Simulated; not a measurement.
# Diamond: C₁₁ and C₁₂ from biaxial (001) strain, and the critical thickness of a mismatched layer

A diamond layer grown on a (001) substrate of slightly different lattice constant is stretched or compressed in its plane and free along its normal. A calculation that imposes this state gives the layer's stress directly. It also contains two of the three cubic elastic constants, from which the response to other loads follows. We derive these relations, test them on two other loads, and then ask at what thickness the layer gains by forming misfit dislocations.

## Hooke's law with free faces

Along the cube axes, with no shear strain,

σ₁ = C₁₁ε₁ + C₁₂(ε₂ + ε₃)

and cyclically for σ₂ and σ₃. The third constant, C₄₄, multiplies only shear strains and does not enter.

**Layer.** Put ε₁ = ε₂ = ε∥ and ε₃ = ε⊥. The free face requires

σ₃ = 2C₁₂ε∥ + C₁₁ε⊥ = 0

D₀₀₁ = −ε⊥/ε∥ = 2C₁₂/C₁₁

Inserting ε⊥ in σ₁ = (C₁₁ + C₁₂)ε∥ + C₁₂ε⊥ gives the biaxial modulus

M₀₀₁ = σ₁/ε∥ = C₁₁ + C₁₂ − 2C₁₂²/C₁₁

With C₁₂ = D₀₀₁C₁₁/2 these two equations are solved by

C₁₁ = M₀₀₁/(1 + D₀₀₁/2 − D₀₀₁²/2)

**Rod along [001].** Now ε₃ = ε is imposed and the sides are free, ε₁ = ε₂ = ε′:

σ₁ = (C₁₁ + C₁₂)ε′ + C₁₂ε = 0

ν = −ε′/ε = C₁₂/(C₁₁ + C₁₂)

E₀₀₁ = σ₃/ε = C₁₁ − 2C₁₂ν = (C₁₁ − C₁₂)(C₁₁ + 2C₁₂)/(C₁₁ + C₁₂)

**Uniform compression.** Equal strains ε give σ = (C₁₁ + 2C₁₂)ε, while the volume changes by the fraction 3ε. Hence

B = (C₁₁ + 2C₁₂)/3

**Slopes.** At finite strain a response has the form y = sε + qε² + …, where q comes from the third-order elastic constants. A straight line through the origin has the least-squares slope

Σεy/Σε² = s + qΣε³/Σε² + …

For rows at +ε and −ε the sum Σε³ vanishes, and q with it.

## Balance on a threading dislocation

A dislocation that threads the layer can glide sideways and leave a misfit segment at the interface. We take layer and substrate as isotropic, with equal constants and shear modulus G. The misfit f then causes the stress 2G(1 + ν)f/(1 − ν). If the Burgers vector has the component b cos λ in the interface, across the misfit line, the stress does work per unit length of glide

F = [2G(1 + ν)/(1 − ν)] f b h cos λ

Against this stands the energy per length of the new segment. With α the angle between Burgers vector and line, the screw part is b cos α and the edge part b sin α. Their stresses on the cut plane are Gb cos α/(2πr) and Gb sin α/[2π(1 − ν)r]. Half of stress times displacement, integrated from r = b to r = h, gives

(Gb²/4π)[cos²α + sin²α/(1 − ν)] ln(h/b) = Gb²(1 − ν cos²α) ln(h/b)/[4π(1 − ν)]

The core is represented, by convention, by adding 1 to the logarithm. Equating the two expressions cancels G and 1 − ν:

h_c = {b(1 − ν cos²α)/[8πf(1 + ν) cos λ]} [ln(h_c/b) + 1]

This is the Matthews–Blakeslee condition. For the usual 60° dislocation, α = λ = 60°, it becomes

h_c = A[ln(h_c/b) + 1], A = b(1 − ν/4)/[4πf(1 + ν)]

## The two constants

| quantity | symbol | value | unit | origin |
| --- | --- | --- | --- | --- |
| cubic lattice constant, relaxed with PBEsol | a_0 | 3.5537 | Å | computed [1] |
| misfit to the substrate | f | 1.6 | % | chosen condition |

[1] Computed: unnamed code, plane waves, PAW, PBEsol.

Series under biaxial strain in the (001) plane: imposed strain ε, free strain ε′ (along the normal) and mean in-plane stress σ (tension positive), both from their values at ε = 0 (computed: unnamed code, plane waves, PAW, PBEsol, atoms relaxed at each strain):

| ε (%) | ε′ (%) | σ (GPa) | ε² | ε·ε′ | ε·σ |
| --- | --- | --- | --- | --- | --- |
| −1.0 | 0.264 | −12.181 | 1.00 | −0.264 | 12.181 |
| 1.0 | −0.260 | 11.314 | 1.00 | −0.260 | 11.314 |
| sum |  |  | 2.00 | −0.524 | 23.495 |

Strains are in per cent, so a slope in GPa per per cent is multiplied by 100.

D₀₀₁ = −(−0.524)/2.00 = 0.2620

M₀₀₁ = 100 × 23.495/2.00 = 1175 GPa

C₁₁ = 1175/(1 + 0.2620/2 − 0.2620²/2) = 1071 GPa

C₁₂ = 0.2620 × 1071/2 = 140.3 GPa

The effect of an error in D₀₀₁ at fixed M₀₀₁ follows by differentiating the logarithm of C₁₁:

∂ln C₁₁/∂ln D = D(D − ½)/(1 + D/2 − D²/2) = 0.2620 × (0.2620 − 0.5)/(1 + 0.2620/2 − 0.2620²/2) = −0.057

One per cent in D₀₀₁ thus hardly moves C₁₁, but passes almost whole into C₁₂.

## Other loads

C₁₁ + 2C₁₂ = 1071 + 2 × 140.3 = 1352 GPa

E₀₀₁ = (1071 − 140.3) × 1352/(1071 + 140.3) = 1039 GPa

ν = 140.3/(1071 + 140.3) = 0.116

B = 1352/3 = 450.7 GPa

Separate runs imposed these loads directly. For the rod, the slopes are taken as before:

Series under uniaxial stress along [001]: imposed strain ε, free strain ε′ (across the axis) and axial stress σ (tension positive), both from their values at ε = 0 (computed: unnamed code, plane waves, PAW, PBEsol, atoms relaxed at each strain):

| ε (%) | ε′ (%) | σ (GPa) | ε² | ε·ε′ | ε·σ |
| --- | --- | --- | --- | --- | --- |
| −1.0 | 0.121 | −10.442 | 1.00 | −0.121 | 10.442 |
| 1.0 | −0.110 | 10.315 | 1.00 | −0.110 | 10.315 |
| sum |  |  | 2.00 | −0.231 | 20.757 |

For uniform compression, the reference is −ΔP/Δ ln V between the two volumes:

Volume series: pressure either side of rest (computed: unnamed code, plane waves, PAW, PBEsol, atoms relaxed at each volume):

| V/V₀ | P (GPa) |
| --- | --- |
| 0.980 | 9.437 |
| 1.020 | −8.596 |

## The mismatched layer

The stress in the coherent layer is

σ = 1175 × 1.600/100 = 18.8 GPa

This is the linear value. The unequal stresses at ±1 % in the biaxial series, with a quadratic term scaled to this misfit, make it roughly 1 GPa smaller in tension and larger in compression.

The Burgers vector is a/2⟨110⟩:

b = a₀/√2 = 3.5537/√2 = 2.513 Å

A = 2.513 × (1 − 0.116/4)/[4π × 0.01600 × (1 + 0.116)] = 10.87 Å

The thickness stands on both sides of the condition. We start from h = 5A and insert each value in A[ln(h/b) + 1] to obtain the next:

Iteration h → A[ln(h/b) + 1], from h = 5A (arithmetic):

| step | h (Å) |
| --- | --- |
| 0 | 54.35 |
| 1 | 44.28 |
| 2 | 42.06 |
| 3 | 41.50 |
| 5 | 41.31 |

The fixed point is h_c = 4.13 nm. Each step multiplies the remaining error by about A/h_c, roughly a quarter, so convergence is quick. The equation's other root lies below b and has no physical meaning.

## Comparison

| quantity | estimate | reference | unit | estimate less reference |
| --- | --- | --- | --- | --- |
| Young's modulus along [001] | 1039 | 1038 (a) | GPa | +1.0 (+0.1 %) |
| Poisson's ratio | 0.116 | 0.115 (a) | – | +0.0010 (+0.9 %) |
| bulk modulus, against −ΔP/Δ ln V of the two volumes | 450.7 | 450.8 (b) | GPa | −0.10 (−0.0 %) |
| C₁₁, against measurement | 1071 | 1075 (c) | GPa | −4.0 (−0.4 %) |
| C₁₂, against measurement | 140.3 | 125.3 (d) | GPa | +15.0 (+12.0 %) |
| lattice constant of the unstrained cell, against measurement (context: the zero of strain) | 3.5537 | 3.5664 (e) | Å | −0.013 (−0.4 %) |

(a) Full calculation: unnamed code, plane waves, PAW, PBEsol, atoms relaxed at each strain, slopes through the origin as in the table.

(b) Full calculation: unnamed code, plane waves, PAW, PBEsol, atoms relaxed at each volume.

(c) Measured: "Elastic and mechanical softening in boron-doped diamond" (2017, PubMed Central 5324052); GHz-ultrasonic interferometry; natural type Ia single crystal; literature value for natural type Ia diamond; stated uncertainty 0.037 %.

(d) Measured: "Elastic and mechanical softening in boron-doped diamond" (2017, PubMed Central 5324052); GHz-ultrasonic interferometry; natural type Ia single crystal; literature value for natural type Ia diamond; stated uncertainty 0.80 %.

(e) Measured: "Superconductivity in diamond" (2004, arXiv:cond-mat/0404156); X-ray diffraction; undoped diamond, literature reference value; Literature comparison value quoted in a figure caption; measurement temperature and sample not stated.

The rod and the compressed crystal agree with the predictions within rounding and the small errors of finite strain; the ratio 0.231/2.00 for ν lies on the border between 0.115 and 0.116. These runs share the functional, so they confirm the tensor algebra and the relaxations, not PBEsol.

Measurement tests more. C₁₁ is 0.4 % low, but C₁₂ is 12 % high. Incomplete relaxation of the free axis is not the cause: D₀₀₁ would have to be wrong by about 12 %, whereas the residual stress of a few thousandths of a GPa disturbs the free strain by only about a thousandth of its value.

The two misses become clearer when split into a volume part and a shear part:

C₁₁ = B + ⅔(C₁₁ − C₁₂)

C₁₂ = B − ⅓(C₁₁ − C₁₂)

Against the measured constants, B is about 9 GPa too high and C₁₁ − C₁₂ is 19 GPa too low. The errors nearly cancel in C₁₁ and add in C₁₂. The close hit in C₁₁ is therefore partly luck.

The excess in B can be argued from the cell size. Dividing each pressure of the volume series by its ln(V/V₀) shows B rising by roughly 16 GPa for each per cent of volume lost. The computed cell is about 1 % smaller in volume than the measured one, which is more than enough. Part of that difference is itself physical, since zero-point motion expands the real lattice and is absent from the static calculation.

The shear deficit has the opposite sign to what a smaller cell and missing vibrations would cause. It points to the functional or the PAW set; which of them is responsible remains conjecture.

## How far to trust the thickness

The critical thickness is not tested here. The doubt in C₁₂ matters little, since it changes h_c by only about 2 %. Isotropy matters more: diamond's C₄₄ is somewhat larger than (C₁₁ − C₁₂)/2, so the real line tension, and with it h_c, should be higher. The balance also assumes a thick substrate and freely gliding dislocations. In diamond glide is difficult except at high temperature, and layers grown cold can stay coherent well beyond this equilibrium limit.

## Rule of thumb

For a 60° dislocation in a cubic layer with small ν, dislocations begin to pay when the mismatch accumulated through the thickness, fh, reaches about a quarter of the Burgers vector:

h_c ≈ b/(4f)

The rule holds for misfits near the one used here. At smaller misfits the logarithm grows and the rule gives too thin a layer; at much larger ones h_c approaches b, and continuum elasticity no longer applies.

Measured cost of this study's runs, whether or not they are used above (C, cutoff 600 eV), on shared hosts:

| run | level | atoms | k-mesh | hardware | runs | wall time |
| --- | --- | --- | --- | --- | --- | --- |
| cell relaxation | PBEsol | 2 | 13×13×13 | 8 threads of Arm Neoverse N1 | 1 | 2.1 s |
| cell relaxation and bands | PBEsol | 4 | 11×11×8 | 8 threads of Arm Neoverse N1 | 7 | 3.1 to 5.3 s each |
| SCF and bands | HSE06 | 4 | 7×7×5 | 8 threads of Arm Neoverse N1 | 7 | 3.8 to 4.5 min each |
| cell relaxation | PBEsol | 2 | 13×13×13 | 4 threads of Intel Xeon at 2.80GHz (Skylake/Cascade Lake) | 1 | 1.6 s |
| cell relaxation and bands | PBEsol | 4 | 11×11×8 | 4 threads of Intel Xeon at 2.80GHz (Skylake/Cascade Lake) | 7 | 2.5 to 3.9 s each |
| cell relaxation | PBEsol | 2 | 13×13×13 | 8 threads of Arm Neoverse V2 | 1 | 0.84 s |
| relaxation of atoms and bands | PBEsol | 2 | 13×13×13 | 8 threads of Arm Neoverse V2 | 7 | 0.55 to 0.61 s each |
| SCF and bands | HSE06 | 2 | 9×9×9 | 8 threads of Arm Neoverse V2 | 7 | 62 to 65 s each |
